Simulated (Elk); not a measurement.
## Which kernel shows the exciton? All-electron spectra of CsCdF3 (Pm-3m)

Aim: the absorption spectrum of CsCdF3 (Pm-3m) from independent particles, RPA, two TDDFT kernels and the Bethe-Salpeter equation.

Program: Elk 11.2.3 (patched build). Level of theory: LDA with a scissors shift, linear response and BSE, all-electron APW+lo. Results are calculated unless marked as measured.

## Step 1: The structure

Symmetry: Pm-3m, No. 221, cubic system. The conventional cell has a = 4.487 Å, b = 4.487 Å, c = 4.487 Å, α = 90.00°, β = 90.00°, γ = 90.00°. Nearest to Cs lie 12 F at 3.17 Å. Nearest to Cd lie 6 F at 2.24 Å. Nearest to F lie 2 Cd at 2.24 Å and 4 Cs at 3.17 Å. Farther neighbours and most contacts between anions are not listed.

The cell and positions are those that the Materials Project relaxed with its own functionals (PBE, PBE+U or r2SCAN), kept fixed. Spin-orbit coupling is left out unless a step names it.

## Step 2: Ground state

elk.in

```
tasks
  0

xctype
  3

rgkmax
  8.5

gmaxvr
  18.0

lmaxapw
  10

lmaxo
  8

nxlo
  2

lorbcnd
  .true.

autolinengy
  .true.

tshift
  .false.

ngridk
  6 6 6

swidth
  0.0005

maxscl
  80

sppath
  './'

avec
  8.4788433582 0.0000000000 0.0000000000
  0.0000000000 8.4788433582 0.0000000000
  0.0000000000 0.0000000000 8.4788433582

atoms
  3
  'Cs.in'
  1
  0.0000000000 0.0000000000 0.0000000000
  'Cd.in'
  1
  0.5000000000 0.5000000000 0.5000000000
  'F.in'
  3
  0.0000000000 0.5000000000 0.5000000000
  0.5000000000 0.0000000000 0.5000000000
  0.5000000000 0.5000000000 0.0000000000
```

The run is started by

```sh
OMP_NUM_THREADS=4 elk > log
```

Numbers of over 12 decimals in the logs are rounded to 6 here.

The program printed:

```text
┌─────────────────────────┐
│ Elk code version 11.2.3 │
└─────────────────────────┘

All units are atomic (Hartree, Bohr, etc.)

┌─────────────────────────────────────────────────┐
│ Ground-state run starting from atomic densities │
└─────────────────────────────────────────────────┘

Lattice vectors :
   8.478843358       0.000000000       0.000000000
   0.000000000       8.478843358       0.000000000
   0.000000000       0.000000000       8.478843358

Reciprocal lattice vectors :
  0.7410427392       0.000000000       0.000000000
   0.000000000      0.7410427392       0.000000000
   0.000000000       0.000000000      0.7410427392

Unit cell volume      :    609.5507023
Brillouin zone volume :   0.4069394269

Muffin-tin inner radius fraction :   0.1000000000E-01

Nuclei treated as point charges

Species : 1 (Cs)
 parameters loaded from : Cs.in
 name : caesium
 nuclear charge    :   -55.00000000
 electronic charge :    55.00000000
 atomic mass :    242271.8146
 muffin-tin radius :    2.800000000
 number of radial points in muffin-tin :    697
 inner part over the whole radius :   0.9860525787E-02
 number on inner part of muffin-tin    :    498
 approximate nuclear radius :   0.9115647269E-04
 number of mesh points to nuclear radius :    252
 atomic positions (lattice), magnetic fields (Cartesian) :
  1 :   0.00000000  0.00000000  0.00000000    0.00000000  0.00000000  0.00000000

Species : 2 (Cd)
 parameters loaded from : Cd.in
 name : cadmium
 nuclear charge    :   -48.00000000
 electronic charge :    48.00000000
 atomic mass :    204912.7176
 muffin-tin radius :    2.367933993
 number of radial points in muffin-tin :    597
 inner part over the whole radius :   0.9842272435E-02
 number on inner part of muffin-tin    :    424
 approximate nuclear radius :   0.8708852602E-04
 number of mesh points to nuclear radius :    215
 atomic positions (lattice), magnetic fields (Cartesian) :
  1 :   0.50000000  0.50000000  0.50000000    0.00000000  0.00000000  0.00000000

Species : 3 (F)
 parameters loaded from : F.in
 name : fluorine
 nuclear charge    :   -9.000000000
 electronic charge :    9.000000000
 atomic mass :    34631.97045
 muffin-tin radius :    1.821487687
 number of radial points in muffin-tin :    297
 inner part over the whole radius :   0.9987593198E-02
 number on inner part of muffin-tin    :    205
 approximate nuclear radius :   0.5278478738E-04
 number of mesh points to nuclear radius :     88
 atomic positions (lattice), magnetic fields (Cartesian) :
  1 :   0.00000000  0.50000000  0.50000000    0.00000000  0.00000000  0.00000000
  2 :   0.50000000  0.00000000  0.50000000    0.00000000  0.00000000  0.00000000
  3 :   0.50000000  0.50000000  0.00000000    0.00000000  0.00000000  0.00000000

Total number of atoms per unit cell :    5
Total muffin-tin volume :    223.5111655
[...]
Coulomb potential           :     -22243.359466562
 nuclear-nuclear             :     -1315.3618649359
 electron-nuclear            :     -30655.460821411
 Hartree                     :      4217.5083109230
 Madelung                    :     -16631.634642143
 xc potential                :     -498.50444531078
 exchange                    :     -354.49484711332
 correlation                 :     -11.874026726257
 electron entropic           :    -0.11107125295340E-11
 total energy                :     -13674.026422410

Difference between fixed linearisation and Fermi energies (dlefe) :  -0.1251457462

Density of states at Fermi energy :   0.2003532168E-06
 (states/Hartree/unit cell)

Estimated indirect band gap :   0.1460442585
 from k-point 19 to k-point 1
Estimated direct band gap   :   0.2249829485
 at k-point 1

Charges :
 core                        :    72.00000000
 valence                     :    58.00000000
 interstitial                :    4.410334420
 muffin-tins (core leakage)
  species : 1 (Cs)
   atom 1                    :    52.91879889     (  0.9008837175E-05)
  species : 2 (Cd)
   atom 1                    :    45.81945178     (  0.8862036999E-03)
  species : 3 (F)
   atom 1                    :    8.950471636     ( -0.4612212173E-05)
[...]
total in muffin-tins        :    125.5896656
 total calculated charge     :    129.9988992
 total charge                :    130.0000000
 error                       :   0.1100769155E-02

[... loops left out ...]

┌──────────────────┐
│ Loop number : 15 │
└──────────────────┘

Energies :
 Fermi                       :     0.55324163809365E-01
 sum of occupied eigenvalues :     -8280.7177856213
 electron kinetic            :      14444.286370489
 core electron kinetic       :      13941.679538454
 Coulomb                     :     -27751.937110612
 Coulomb potential           :     -22240.053478676
 nuclear-nuclear             :     -1315.3618649359
 electron-nuclear            :     -30656.285264872
 Hartree                     :      4219.7100191958
 Madelung                    :     -16631.910371274
 xc potential                :     -484.95067743383
 exchange                    :     -353.97063279923
 correlation                 :     -11.851725884572
 electron entropic           :    -0.11106871355261E-11
 total energy                :     -13673.473098807

Difference between fixed linearisation and Fermi energies (dlefe) :  -0.1315572620

Density of states at Fermi energy :   0.2003588457E-06
 (states/Hartree/unit cell)

Estimated indirect band gap :   0.1121347818
 from k-point 19 to k-point 1
Estimated direct band gap   :   0.1529521374
 at k-point 1

Charges :
 core                        :    72.00000000
 valence                     :    58.00000000
 interstitial                :    4.912015282
 muffin-tins (core leakage)
  species : 1 (Cs)
[...]
species : 2 (Cd)
[...]
species : 3 (F)
[...]
atom 2                    :    8.676113985     ( -0.4612204617E-05)
   atom 3                    :    8.676113985     ( -0.4612204617E-05)
 total in muffin-tins        :    125.0879847
 total calculated charge     :    129.9989497
 total charge                :    130.0000000
 error                       :   0.1050315424E-02

┌──────────────────────────────┐
│ Self-consistent loop stopped │
└──────────────────────────────┘

Warning : core states of species 2 leak from the muffin-tin :   0.8536373179E-03

Wrote STATE.OUT
```

Wall time 68 s (4 threads of Arm Neoverse V1, shared host); peak memory 0.46 GiB; 4.2 min of CPU time.

Gap 3.05 eV, least direct gap 4.16 eV on this mesh.

## Step 3: TB09 potential

The TB09 potential is fitted to give wider gaps than a GGA at the cost of a density functional; the difference of the two least direct gaps sets the scissors shift.

Edit elk.in of step 2 so:

```diff
@@ -4,3 +4,3 @@
 xctype
-  3
+  100 208 12
 
@@ -18,9 +18,3 @@
 
-nxlo
-  2
-
 lorbcnd
-  .true.
-
-autolinengy
   .true.
@@ -37,3 +31,12 @@
 maxscl
-  80
+  35
+
+mixtype
+  3
+
+epspot
+  1.e-5
+
+epsengy
+  1.0
```

The run is started by

```sh
OMP_NUM_THREADS=4 elk > log
```

The program printed:

```text
┌─────────────────────────┐
│ Elk code version 11.2.3 │
└─────────────────────────┘

All units are atomic (Hartree, Bohr, etc.)

┌─────────────────────────────────────────────────┐
│ Ground-state run starting from atomic densities │
└─────────────────────────────────────────────────┘

Lattice vectors :
   8.478843358       0.000000000       0.000000000
   0.000000000       8.478843358       0.000000000
   0.000000000       0.000000000       8.478843358

Reciprocal lattice vectors :
  0.7410427392       0.000000000       0.000000000
[...]
species : 2 (Cd)
[...]
species : 3 (F)
[...]
atom 2                    :    8.932408615     ( -0.2877988257E-06)
   atom 3                    :    8.932408615     ( -0.2877988257E-06)
 total in muffin-tins        :    125.9889952
 total calculated charge     :    129.9990001
 total charge                :    130.0000000
 error                       :   0.9998730484E-03

Tran-Blaha '09 constant c :    1.456033674

┌──────────────────────────────┐
│ Self-consistent loop stopped │
└──────────────────────────────┘

Warning : core states of species 2 leak from the muffin-tin :   0.7307532089E-03

Wrote STATE.OUT
[key lines of the parts left out:]
total energy                :     -13305.987809172
```

Elapsed: 4.6 min, on 4 threads; peak memory 0.58 GiB.

Gap 6.45 eV, least direct gap 7.60 eV on this mesh. The potential's own target was not met, but the gap had settled. The shift taken is 3.438 eV.

## Step 4: Shifted mesh for spectra

Spectra converge faster on a mesh shifted off the symmetry points, so the states are solved again there.

Edit elk.in of step 3 so:

```diff
@@ -4,3 +4,3 @@
 xctype
-  100 208 12
+  3
 
@@ -18,3 +18,9 @@
 
+nxlo
+  2
+
 lorbcnd
+  .true.
+
+autolinengy
   .true.
@@ -25,3 +31,3 @@
 ngridk
-  6 6 6
+  4 4 4
 
@@ -31,12 +37,9 @@
 maxscl
-  35
+  80
 
-mixtype
-  3
+vkloff
+  0.05 0.15 0.25
 
-epspot
-  1.e-5
-
-epsengy
-  1.0
+nempty
+  10
```

The run is started by

```sh
OMP_NUM_THREADS=4 elk > log
```

The program printed:

```text
┌─────────────────────────┐
│ Elk code version 11.2.3 │
└─────────────────────────┘

All units are atomic (Hartree, Bohr, etc.)

┌─────────────────────────────────────────────────┐
│ Ground-state run starting from atomic densities │
└─────────────────────────────────────────────────┘

Lattice vectors :
   8.478843358       0.000000000       0.000000000
   0.000000000       8.478843358       0.000000000
   0.000000000       0.000000000       8.478843358

Reciprocal lattice vectors :
  0.7410427392       0.000000000       0.000000000
[...]
species : 1 (Cs)
[...]
species : 2 (Cd)
[...]
species : 3 (F)
[...]
atom 2                    :    8.676118925     ( -0.4612204716E-05)
   atom 3                    :    8.676118925     ( -0.4612204716E-05)
 total in muffin-tins        :    125.0880063
 total calculated charge     :    129.9989561
 total charge                :    130.0000000
 error                       :   0.1043880607E-02

┌──────────────────────────────┐
│ Self-consistent loop stopped │
└──────────────────────────────┘

Warning : core states of species 2 leak from the muffin-tin :   0.8536372230E-03

Wrote STATE.OUT
[key lines of the parts left out:]
total energy                :     -13673.473107005
```

The job ended after 3.3 min (4 threads; peak memory 0.6 GiB).

Gap 3.17 eV, least direct gap 4.26 eV on this mesh.

## Step 5: Independent particles

The simplest spectrum: a sum over transitions, no local fields.

Edit elk.in of step 4 so:

```diff
@@ -1,3 +1,4 @@
 tasks
-  0
+  120
+  121
 
@@ -33,8 +34,2 @@
 
-swidth
-  0.0005
-
-maxscl
-  80
-
 vkloff
@@ -44,2 +39,20 @@
   10
+
+swidth
+  0.00551
+
+scissor
+  0.12635
+
+gmaxrf
+  2.5
+
+wplot
+  332 100 0
+  0.0 0.6100
+
+optcomp
+  1 1
+  2 2
+  3 3
```

The run is started by

```sh
OMP_NUM_THREADS=4 elk > log
```

The program printed:

```text
┌─────────────────────────────────┐
│ Elk code version 11.2.3 started │
└─────────────────────────────────┘

┌────────────────────┐
│ Current task : 120 │
└────────────────────┘
Info(checkmt): changed muffin-tin radius of species 2 (Cd) from   2.6000 to   2.3679
Info(checkmt): changed muffin-tin radius of species 3 (F) from   2.0000 to   1.8215

Info(genpmat): 1 of 64 k-points
Info(genpmat): 2 of 64 k-points
[... further progress lines ...]

Info(writepmat):
 momentum matrix elements written to file PMAT.OUT

┌────────────────────┐
│ Current task : 121 │
└────────────────────┘
Info(dielectric): 1 of 64 k-points
Info(dielectric): 2 of 64 k-points
[... further progress lines ...]

Info(dielectric):
 dielectric tensor written to EPSILON_ij.OUT
 optical conductivity written to SIGMA_ij.OUT
 for components
  i = 1, j = 1
  i = 2, j = 2
  i = 3, j = 3

┌──────────────────┐
│ Elk code stopped │
└──────────────────┘
```

Run time: 7.6 s. Hardware: 4 threads; peak memory 0.34 GiB; 29 s of CPU time.

ε(0) = 2.41, tallest peak 4.02 at 16.05 eV.

## Step 6: RPA with local fields

Local fields come in through the Hartree kernel.

Edit elk.in of step 5 so:

```diff
@@ -1,4 +1,3 @@
 tasks
-  120
-  121
+  320
 
@@ -47,3 +46,3 @@
 gmaxrf
-  2.5
+  1.5
 
@@ -57,2 +56,5 @@
   3 3
+
+fxctype
+  1
```

The run is started by

```sh
OMP_NUM_THREADS=4 elk > log
```

The program printed:

```text
┌─────────────────────────────────┐
│ Elk code version 11.2.3 started │
└─────────────────────────────────┘

┌────────────────────┐
│ Current task : 320 │
└────────────────────┘
Info(checkmt): changed muffin-tin radius of species 2 (Cd) from   2.6000 to   2.3679
Info(checkmt): changed muffin-tin radius of species 3 (F) from   2.0000 to   1.8215
Info(tddftlr): 1 of 64 k-points
Info(tddftlr): 2 of 64 k-points
[... further progress lines ...]

Info(tddftlr):
 Dielectric tensor written to EPSILON_TDDFT_ij.OUT
 Inverse written to EPSINV_TDDFT_ij.OUT
 Macroscopic part written to EPSM_TDDFT_ij.OUT
 for components
  i = 1, j = 1
  i = 2, j = 2
  i = 3, j = 3

 Faraday angle parameters Δδ and Δβ written to FARADAY.OUT
 MOKE Kerr angle written to KERR_TDDFT.OUT
 Magnetic linear dichroism (MLD) spectrum written to MLD.OUT

 Note that the q-vector is zero and therefore the head of the
 tensor is a 3 × 3 matrix and the wings are 3 × ngrf matrices

┌──────────────────┐
│ Elk code stopped │
└──────────────────┘
```

Wall time 77 s (4 threads); peak memory 0.37 GiB; 5 min of CPU time.

ε(0) = 2.25, tallest peak 2.24 at 16.15 eV.

## Step 7: Bootstrap kernel

The bootstrap kernel is long-ranged and tied to the screening, and can bind an exciton.

Edit elk.in of step 6 so:

```diff
@@ -58,3 +58,3 @@
 fxctype
-  1
+  210
```

The run is started by

```sh
OMP_NUM_THREADS=4 elk > log
```

The program printed:

```text
┌─────────────────────────────────┐
│ Elk code version 11.2.3 started │
└─────────────────────────────────┘

┌────────────────────┐
│ Current task : 320 │
└────────────────────┘
Info(checkmt): changed muffin-tin radius of species 2 (Cd) from   2.6000 to   2.3679
Info(checkmt): changed muffin-tin radius of species 3 (F) from   2.0000 to   1.8215
Info(tddftlr): 1 of 64 k-points
Info(tddftlr): 2 of 64 k-points
[... further progress lines ...]
Info(tddftlr): done 10 bootstrap iterations
 head of matrix v⁻¹⸍² f_xc v⁻¹⸍² :   0.3075870790
  multiplied by -4π gives α :   -3.865253231
Info(tddftlr): done 20 bootstrap iterations
 head of matrix v⁻¹⸍² f_xc v⁻¹⸍² :   0.3075037589
  multiplied by -4π gives α :   -3.864206199

Info(tddftlr):
 Dielectric tensor written to EPSILON_TDDFT_ij.OUT
 Inverse written to EPSINV_TDDFT_ij.OUT
 Macroscopic part written to EPSM_TDDFT_ij.OUT
 for components
  i = 1, j = 1
  i = 2, j = 2
  i = 3, j = 3

 Faraday angle parameters Δδ and Δβ written to FARADAY.OUT
 MOKE Kerr angle written to KERR_TDDFT.OUT
 Magnetic linear dichroism (MLD) spectrum written to MLD.OUT

 Note that the q-vector is zero and therefore the head of the
 tensor is a 3 × 3 matrix and the wings are 3 × ngrf matrices

┌──────────────────┐
│ Elk code stopped │
└──────────────────┘
```

Elapsed: 77 s, on 4 threads; peak memory 0.37 GiB.

ε(0) = 2.76, tallest peak 4.39 at 8.95 eV.

## Step 8: Adiabatic LDA kernel

A local kernel lacks the 1/q² term that binds excitons in a solid.

Edit elk.in of step 7 so:

```diff
@@ -58,3 +58,3 @@
 fxctype
-  210
+  3
```

The run is started by

```sh
OMP_NUM_THREADS=4 elk > log
```

The program printed:

```text
┌─────────────────────────────────┐
│ Elk code version 11.2.3 started │
└─────────────────────────────────┘

┌────────────────────┐
│ Current task : 320 │
└────────────────────┘
Info(checkmt): changed muffin-tin radius of species 2 (Cd) from   2.6000 to   2.3679
Info(checkmt): changed muffin-tin radius of species 3 (F) from   2.0000 to   1.8215
Info(tddftlr): 1 of 64 k-points
Info(tddftlr): 2 of 64 k-points
[... further progress lines ...]

Info(tddftlr):
 Dielectric tensor written to EPSILON_TDDFT_ij.OUT
 Inverse written to EPSINV_TDDFT_ij.OUT
 Macroscopic part written to EPSM_TDDFT_ij.OUT
 for components
  i = 1, j = 1
  i = 2, j = 2
  i = 3, j = 3

 Faraday angle parameters Δδ and Δβ written to FARADAY.OUT
 MOKE Kerr angle written to KERR_TDDFT.OUT
 Magnetic linear dichroism (MLD) spectrum written to MLD.OUT

 Note that the q-vector is zero and therefore the head of the
 tensor is a 3 × 3 matrix and the wings are 3 × ngrf matrices

┌──────────────────┐
│ Elk code stopped │
└──────────────────┘
```

Elapsed: 84 s, on 4 threads; peak memory 0.37 GiB.

ε(0) = 2.29, tallest peak 2.48 at 16.15 eV.

## Step 9: Inverse dielectric matrix

The static inverse dielectric matrix screens the electron-hole attraction in the next steps.

Edit elk.in of step 8 so:

```diff
@@ -1,3 +1,3 @@
 tasks
-  320
+  180
 
@@ -46,3 +46,3 @@
 gmaxrf
-  1.5
+  2.5
 
@@ -56,5 +56,2 @@
   3 3
-
-fxctype
-  3
```

The run is started by

```sh
OMP_NUM_THREADS=4 elk > log
```

The program printed:

```text
┌─────────────────────────────────┐
│ Elk code version 11.2.3 started │
└─────────────────────────────────┘

┌────────────────────┐
│ Current task : 180 │
└────────────────────┘
Info(checkmt): changed muffin-tin radius of species 2 (Cd) from   2.6000 to   2.3679
Info(checkmt): changed muffin-tin radius of species 3 (F) from   2.0000 to   1.8215

Info(epsinv): 1 of 10 q-points
Info(epsinv): 2 of 10 q-points
[... further progress lines ...]

Info(writeepsinv):
 inverse RPA dielectric function, ϵ⁻¹(G,G',q,w), written to EPSINV.OUT

┌──────────────────┐
│ Elk code stopped │
└──────────────────┘
```

The job ended after 31 min (4 threads; peak memory 0.38 GiB).

## Step 10: BSE

Light makes an electron and a hole together. The Bethe-Salpeter equation adds their screened attraction and their exchange, in a window of bands around the gap.

Edit elk.in of step 9 so:

```diff
@@ -1,3 +1,5 @@
 tasks
-  180
+  185
+  186
+  187
 
@@ -57,2 +59,8 @@
 
+nvbse
+  4
+
+ncbse
+  4
+
 sppath
```

The run is started by

```sh
OMP_NUM_THREADS=4 elk > log
```

The program printed:

```text
┌─────────────────────────────────┐
│ Elk code version 11.2.3 started │
└─────────────────────────────────┘

┌────────────────────┐
│ Current task : 185 │
└────────────────────┘
Info(checkmt): changed muffin-tin radius of species 2 (Cd) from   2.6000 to   2.3679
Info(checkmt): changed muffin-tin radius of species 3 (F) from   2.0000 to   1.8215

Info(writehmlbse): setting up BSE Hamiltonian matrix
Info(hmlxbse): 1 of 64 k-points
Info(hmlxbse): 2 of 64 k-points
[... further progress lines ...]

Info(writehmlbse): BSE Hamiltonian matrix written to HMLBSE.OUT

┌────────────────────┐
│ Current task : 186 │
└────────────────────┘
Info(writeevbse): diagonalising the BSE Hamiltonian matrix

Info(writeevbse):
 BSE eigenvectors and eigenvalues written to EVBSE.OUT
 BSE eigenvalues written to EIGVAL_BSE.OUT

┌────────────────────┐
│ Current task : 187 │
└────────────────────┘

Info(dielectric_bse):
 dielectric tensor written to EPSILON_BSE_ij.OUT
 for components
  i = 1, j = 1
  i = 2, j = 2
  i = 3, j = 3

┌──────────────────┐
│ Elk code stopped │
└──────────────────┘
```

It took 4.6 min on 4 threads; peak memory 0.41 GiB; 21 min of CPU time.

ε(0) = 1.42, tallest peak 2.07 at 6.70 eV; lowest state 6.700 eV.

The ε₂, BSE has structure finer than the step of the table below, so its rows give means over 0.5 eV, whole bins alone (the curve runs from 0 to 16.5 eV). Peaks (eV: height): 6.70: 2.07, 7.35: 1.63, 10.85: 1.28.

Broadening 0.15 eV; scissors 3.44 eV from TB09; shifted mesh; transition window only; mean of xx, yy and zz. Limits: finite bands, cutoff and mesh; exciton not shown settled in the k mesh. The ε₂, BSE by photon energy; means over each step:

| photon energy (eV) | ε₂, BSE |
| --- | --- |
| 0.5 | 9.6e-4 |
| 1.0 | 0.00197 |
| 1.5 | 0.00309 |
| 2.0 | 0.00439 |
| 2.5 | 0.00598 |
| 3.0 | 0.00803 |
| 3.5 | 0.0108 |
| 4.0 | 0.0148 |
| 4.5 | 0.0211 |
| 5.0 | 0.0323 |
| 5.5 | 0.0566 |
| 6.0 | 0.137 |
| 6.5 | 0.967 |
| 7.0 | 1.10 |
| 7.5 | 1.47 |
| 8.0 | 1.38 |
| 8.5 | 1.04 |
| 9.0 | 0.724 |
| 9.5 | 0.536 |
| 10.0 | 0.363 |
| 10.5 | 0.563 |
| 11.0 | 0.966 |
| 11.5 | 0.653 |
| 12.0 | 0.370 |
| 12.5 | 0.214 |
| 13.0 | 0.186 |
| 13.5 | 0.0893 |
| 14.0 | 0.0298 |
| 14.5 | 0.0153 |
| 15.0 | 0.0107 |
| 15.5 | 0.00819 |
| 16.0 | 0.00655 |

(Part 1 of 2 ends here.)

[Paths, hosts, dates, memory and timing lines, banners, echoed tables and standing remarks are left out of the program output.]

[Logs are printed without paths, hosts, clocks, repeated set-up lines and the standing remarks that a program may print on its own settings, such as how far it seeks lower states.]

[Runs of the session that timed out or met a known fault of the program may be left out.]

[Hosts, paths, dates, database ids (printed as entryN), source tags and the programs' standing remarks are cut or masked in the printed files.]
